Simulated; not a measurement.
# YbAg (Pm-3m): phonon inputs changed, part 2 of 2

Aim: a phonon run on YbAg (Pm-3m) at the usual settings, then tests of other inputs against it.

DFT PBEsol, scalar-relativistic, plane waves, PAW.

So far, highest frequency on the path or at a solved wavevector (cm⁻¹): step 3 (the dispersion) 116; step 4 (q mesh 2×2×2, other threshold) 116.

### Step 5. Test: first element's mass doubled

The change under test: first element's mass doubled. Force constants stay, and frequencies scale with the masses. Against the base run the input also has a 2×2×2 q mesh.

Contents of input.yaml:

```yaml
crystal:
  lattice:
    - [3.5694605061, 0.0, 0.0]
    - [0.0, 3.5694605061, 0.0]
    - [0.0, 0.0, 3.5694605061]
  atoms:
    - { symbol: Yb, position: [0.5, 0.5, 0.5] }
    - { symbol: Ag, position: [0.0, 0.0, 0.0] }
kpoints:
  mp_grid: { grid: [12, 12, 12] }
hamiltonian:
  xc: pbesol
scf:
  occupations: { method: methfessel_paxton, width: 0.2 }
output:
  eigenvalues: true
phonons:
  method: dfpt
  qmesh: [2, 2, 2]
  temperatures: { t_max: 1000, t_step: 50 }
  qpath:
    path:
      - [[0.0, 0.0, 0.0], [0.0, 0.5, 0.0], [0.5, 0.5, 0.0], [0.0, 0.0, 0.0], [0.5, 0.5, 0.5], [0.0, 0.5, 0.0]]
      - [[0.5, 0.5, 0.5], [0.5, 0.5, 0.0]]
    npoints: 10
  masses: [{ species: Yb, mass: 346.09 }]
```

On the command line:

```sh
dft run input.yaml --threads 4 --pin off --max-ram 14336MiB --backend cpu --events-out ev --progress --plain --runs-dir out
```

Numbers of over 12 decimals in the logs are rounded to 6 here.

The log of the run:

```text
[...]
Crystal: 2 atoms, lattice volume = 45.479 Å³
Basis set: ecut = 420 eV, 895 PW (Γ), exchange–correlation on 48×48×48 points (8 copies of the dense FFT grid, shifted against one another)
Bands: 26, of which v1, the nominal top of the filled ones, is band 22 counted from 1 (21 counted from 0)
Symmetry: 48 space group operations
k-points: 84 of 1728
[...]
SCF iter   1: F=—  HF=-21200.185471 eV  |F-HF|=—  |Δ(HF+E_count)|=         —  Δρ=8.77e-2  dr2=4.39e0  ethr=3.10e-3  ⟨swp⟩=5.0  Hψ=9769  notcnv=0
[...]
SCF iter  14: F=-21199.340370 eV  HF=-21199.340370 eV  |F-HF|=3.64e-12  |Δ(HF+E_count)|=  1.46e-11  S|Δr|=    0.00e0  Δρ=7.30e-8  dr2=2.39e-12  ethr=1.00e-12  ⟨swp⟩=9.2  Hψ=13012  notcnv=0
SCF 1 converged in 14 iterations: F = -21199.340370 eV  dr2 = 2.39e-12
[...]
SCF converged after 14 iterations
[...]
Free energy (F): -21199.340370 eV
[...]
Internal energy: -21199.447467 eV  (E = F + TS)
E sigma→0 (E₀):  -21199.367144 eV
Entropy (-TS):   0.107096 eV (53.548 meV/atom)
Fermi energy:    15.045755 eV
[...]
--- Band table (eV; the first three rows and the last of 84) ---
  k-point 0: bands = [... 18 lower, 14.8291, 14.8291, 14.8707, 16.8843, 16.8843, 21.4326, 21.4326, 21.4326]
  k-point 1: bands = [... 18 lower, 14.8336, 14.8336, 14.8727, 16.8343, 16.8637, 20.4962, 20.4962, 21.0868]
  k-point 2: bands = [... 18 lower, 14.8467, 14.8467, 14.8783, 16.5530, 16.8058, 19.6394, 19.6394, 20.5904]
  k-point 83: bands = [... 18 lower, 14.8268, 14.8268, 14.8811, 14.8811, 14.8811, 17.8564, 21.7520, 21.7520]
[...]
ASR residual: 4.420e-5 → 0.000e0 eV/Å²; symmetrization residual: 1.898e-5 eV/Å²
  ASR residual per site (eV/Å²): 1.62e-5 4.42e-5
  Γ frequencies (cm⁻¹): 0.00 0.00 0.00 98.42 98.42 98.42
--- Phonons (arbitrary-q DFPT): 4 irreducible q on the 2×2×2 mesh ---
[...]
interpolated dispersion: 62 rows × 6 modes
[...]
```

Elapsed: 44 s, on 4 threads of Intel Xeon 6975P-C (Granite Rapids), shared host; peak memory 1.3 GiB; 2.7 min of CPU time.

Numbers from this step:

```yaml
sum_rule_residual_before_enforcement: 4.42e-5 eV/Å²
highest_frequency_on_the_path_or_at_a_solved_wavevector: 98.42 cm⁻¹
mean_frequency: 66.8 cm⁻¹
debye_temperature_second_moment: 132 K
logarithmic_mean_frequency: 61.6 cm⁻¹
highest_optical_mode_at_the_zone_centre_no_lo_to_term: 98.42 cm⁻¹
lowest_optical_zone_centre_mode: 98.42 cm⁻¹
lowest_mode_on_the_q_mesh_acoustic_modes_at_gamma_apart: 26.55 cm⁻¹
zero_point_energy_per_atom: 12.41 meV
heat_capacity_at_300_k: 24.70 J/(mol atoms K)
vibrational_entropy_at_300_k: 55.49 J/(mol atoms K)
```

Frequencies (cm⁻¹) solved at each irreducible wavevector; negative means imaginary. Frequencies by wavevector, by row:

```
q in reciprocal lattice units  star  mode 1  mode 2  mode 3  mode 4  mode 5  mode 6
                        0 0 0     1       0       0       0    98.4    98.4    98.4
                     0 0 -0.5     3    46.7    46.7      70    77.2    87.3    87.3
                  0 -0.5 -0.5     3    26.6    26.6    46.8    89.1    95.5    95.5
               -0.5 -0.5 -0.5     1    72.8    72.8    72.8    73.2    73.2    73.2
```

With first element's mass doubled the modes at Γ move by up to 11.1 cm⁻¹.

### Step 6. Test: a typed displacement of 0.03 Å

The change under test: a typed displacement of 0.03 Å. A short step drowns in force noise and a long one picks up anharmonic terms. Against the base run the input also has finite displacements, to which this key belongs, in place of linear response, in a 2×2×2 supercell.

Changes to input.yaml since step 5:

```diff
@@ -17,4 +17,4 @@
 phonons:
-  method: dfpt
-  qmesh: [2, 2, 2]
+  method: fd
+  supercell: [2, 2, 2]
   temperatures: { t_max: 1000, t_step: 50 }
@@ -25,2 +25,2 @@
     npoints: 10
-  masses: [{ species: Yb, mass: 346.09 }]
+  amplitude: 0.03
```

The log of the run:

```text
[...]
Crystal: 16 atoms, lattice volume = 363.829 Å³
Basis set: ecut = 420 eV, 7123 PW (Γ), exchange–correlation on 96×96×96 points (8 copies of the dense FFT grid, shifted against one another)
Bands: 203, of which v1, the nominal top of the filled ones, is band 172 counted from 1 (171 counted from 0)
Symmetry: 384 space group operations
k-points: 20 of 216
[...]
SCF iter   1: F=—  HF=-169594.722961 eV  |F-HF|=—  |Δ(HF+E_count)|=         —  Δρ=1.35e-7  dr2=7.51e-11  ethr=2.91e-12  ⟨swp⟩=3.0  Hψ=10331  notcnv=0
[...]
SCF iter   2: F=-169594.722961 eV  HF=-169594.722961 eV  |F-HF|=5.82e-11  |Δ(HF+E_count)|=  5.82e-11  S|Δr|=    0.00e0  Δρ=9.02e-8  dr2=3.56e-11  ethr=1.00e-12  ⟨swp⟩=3.6  Hψ=10918  notcnv=0
SCF 1 converged in 2 iterations: F = -169594.722961 eV  dr2 = 3.56e-11
[...]
Symmetry: 6 space group operations
k-points: 32 of 216 (time reversal used)
iter 1 solved again at ethr=4.86e-6 eV; its pass at ethr=3.10e-3 eV (dr2=1.67e-2 eV) is discarded
[...]
SCF iter  19: F=-169594.721795 eV  HF=-169594.721795 eV  |F-HF|=0.00e0  |Δ(HF+E_count)|=    0.00e0  S|Δr|=    0.00e0  Δρ=8.59e-8  dr2=3.18e-11  ethr=1.00e-12  ⟨swp⟩=3.9  Hψ=26539  notcnv=0
SCF 2 converged in 19 iterations: F = -169594.721795 eV  dr2 = 3.18e-11
[...]
SCF iter   1: F=—  HF=-169594.721429 eV  |F-HF|=—  |Δ(HF+E_count)|=         —  Δρ=6.77e-4  dr2=4.05e-3  ethr=7.56e-5  ⟨swp⟩=1.0  Hψ=23034  notcnv=0  defer=301
eigensolver tolerance schedule: the retry pair's looser diagonalisation over-reported the residual by 63.22 of it (diagonalisation noise at an unbounded share of the residual, at the tolerance the schedule requests for it); recorded, not acted on — ethr = c·dr2/N_el stays at c = 1.0e-1
[...]
SCF iter   2: F=—  HF=-169594.720864 eV  |F-HF|=—  |Δ(HF+E_count)|=   5.65e-4  S|Δr|=    0.00e0  Δρ=3.27e-4  dr2=1.35e-3  ethr=1.18e-6  ⟨swp⟩=2.0  Hψ=9409  notcnv=0  defer=301
[...]
SCF iter  20: F=-169594.720928 eV  HF=-169594.720928 eV  |F-HF|=2.91e-11  |Δ(HF+E_count)|=  1.46e-10  S|Δr|=    0.00e0  Δρ=1.27e-7  dr2=2.60e-11  ethr=1.00e-12  ⟨swp⟩=4.0  Hψ=26908  notcnv=0
SCF 3 converged in 20 iterations: F = -169594.720928 eV  dr2 = 2.60e-11
SCF converged after 2 iterations
[...]
Free energy (F): -169594.722961 eV
[...]
Internal energy: -169595.579733 eV  (E = F + TS)
E sigma→0 (E₀):  -169594.937154 eV
Entropy (-TS):   0.856772 eV (53.548 meV/atom)
Fermi energy:    15.045755 eV
[...]
--- Band table (eV; the first three rows and the last of 20) ---
  k-point 0: bands = [... 168 lower, 14.9170, 14.9170, 14.9170, 14.9170, 14.9170, 15.8556, 15.8556, 15.8556, ... 27 higher]
  k-point 1: bands = [... 168 lower, 14.9093, 14.9131, 14.9131, 14.9167, 14.9167, 15.3566, 15.3566, 15.7453, ... 27 higher]
  k-point 2: bands = [... 168 lower, 14.9157, 14.9157, 14.9495, 14.9495, 14.9755, 14.9755, 15.0141, 15.4747, ... 27 higher]
  k-point 19: bands = [... 168 lower, 16.3563, 16.3563, 16.3563, 16.3563, 16.3563, 16.3563, 16.3563, 16.3563, ... 27 higher]
--- Phonons: 2 displaced members + reference (amplitude 0.03 Å, Σ member SCF iterations 39) ---
  symmetry images taken by strict's conditions (phonons.symmetry_images: auto; settled by no image being taken that strict refuses)
  ASR residual: 1.010e-4 → 0.000e0 eV/Å²; symmetrization residual: 1.311e-5 eV/Å²
  largest component of a force at the reference: 2.5e-28 eV/Å
  ASR residual per site (eV/Å²): 1.01e-4 7.78e-5
  Γ frequencies (cm⁻¹): 0.00 0.00 0.00 109.56 109.56 109.56
[...]
```

It took 1.9 min on 4 threads; peak memory 3.1 GiB.

Numbers from this step:

```
atoms in the supercell                                  : 16
sum-rule residual before enforcement                    : 1.01e-4 eV/Å²
highest frequency on the path or at a solved wavevector : 116.5 cm⁻¹
mean frequency                                          : 78.4 cm⁻¹
Debye temperature (second moment)                       : 153 K
logarithmic mean frequency                              : 73.3 cm⁻¹
highest optical mode at the zone centre (no LO-TO term) : 109.6 cm⁻¹
lowest optical zone-centre mode                         : 109.6 cm⁻¹
zero-point energy per atom                              : 14.58 meV
heat capacity at 300 K                                  : 24.62 J/(mol atoms K)
vibrational entropy at 300 K                            : 51.19 J/(mol atoms K)
```

Patterns of degenerate modes are one choice out of their space. Modes at Γ, with each element's share of the kinetic energy:

```
mode  frequency (cm⁻¹)  symmetry  Yb %  Ag %
   1               0.0  acoustic    62    38
   2               0.0  acoustic    62    38
   3               0.0  acoustic    62    38
   4             109.6       T1u    38    62
   5             109.6       T1u    38    62
   6             109.6       T1u    38    62
```

With finite displacements and a typed displacement of 0.03 Å in place of linear response, the modes at Γ move by up to 0.1 cm⁻¹.

### Step 7. What came out

```
highest optical mode at the zone centre (no LO-TO term), base                           : 109 cm⁻¹
lowest optical zone-centre mode, base                                                   : 109 cm⁻¹
highest optical mode at the zone centre (no LO-TO term), SCF threshold 1e-05 eV         : 109 cm⁻¹
lowest optical zone-centre mode, SCF threshold 1e-05 eV                                 : 109 cm⁻¹
highest optical mode at the zone centre (no LO-TO term), first element's mass doubled   : 98.4 cm⁻¹
lowest optical zone-centre mode, first element's mass doubled                           : 98.4 cm⁻¹
highest optical mode at the zone centre (no LO-TO term), a typed displacement of 0.03 Å : 110 cm⁻¹
lowest optical zone-centre mode, a typed displacement of 0.03 Å                         : 110 cm⁻¹
```

Of the tests that ran, the largest move (11.1 cm⁻¹) comes with first element's mass doubled. With SCF threshold 1e-05 eV the modes at Γ move by less than 0.1 cm⁻¹. With first element's mass doubled the modes at Γ move by up to 11.1 cm⁻¹. With finite displacements and a typed displacement of 0.03 Å in place of linear response, the modes at Γ move by up to 0.1 cm⁻¹. With no gap, or one that is small against the smearing, the frequencies hang on the k mesh and the smearing, most of all near Kohn anomalies. The phonon runs are without spin polarisation, although the cell has an odd electron count. The 4f shell is treated without a U, so valence and screening may be off. Spin-orbit coupling is left out, which can matter for the heavy elements here. These are harmonic frequencies at zero temperature: anharmonic shifts, linewidths and thermal expansion are left out.

[Logs are printed without paths, hosts, clocks, repeated set-up lines and the standing remarks that a program may print on its own settings, such as how far it seeks lower states.]

[Hosts, paths, dates, database ids (printed as entryN), source tags and the programs' standing remarks are cut or masked in the printed files.]
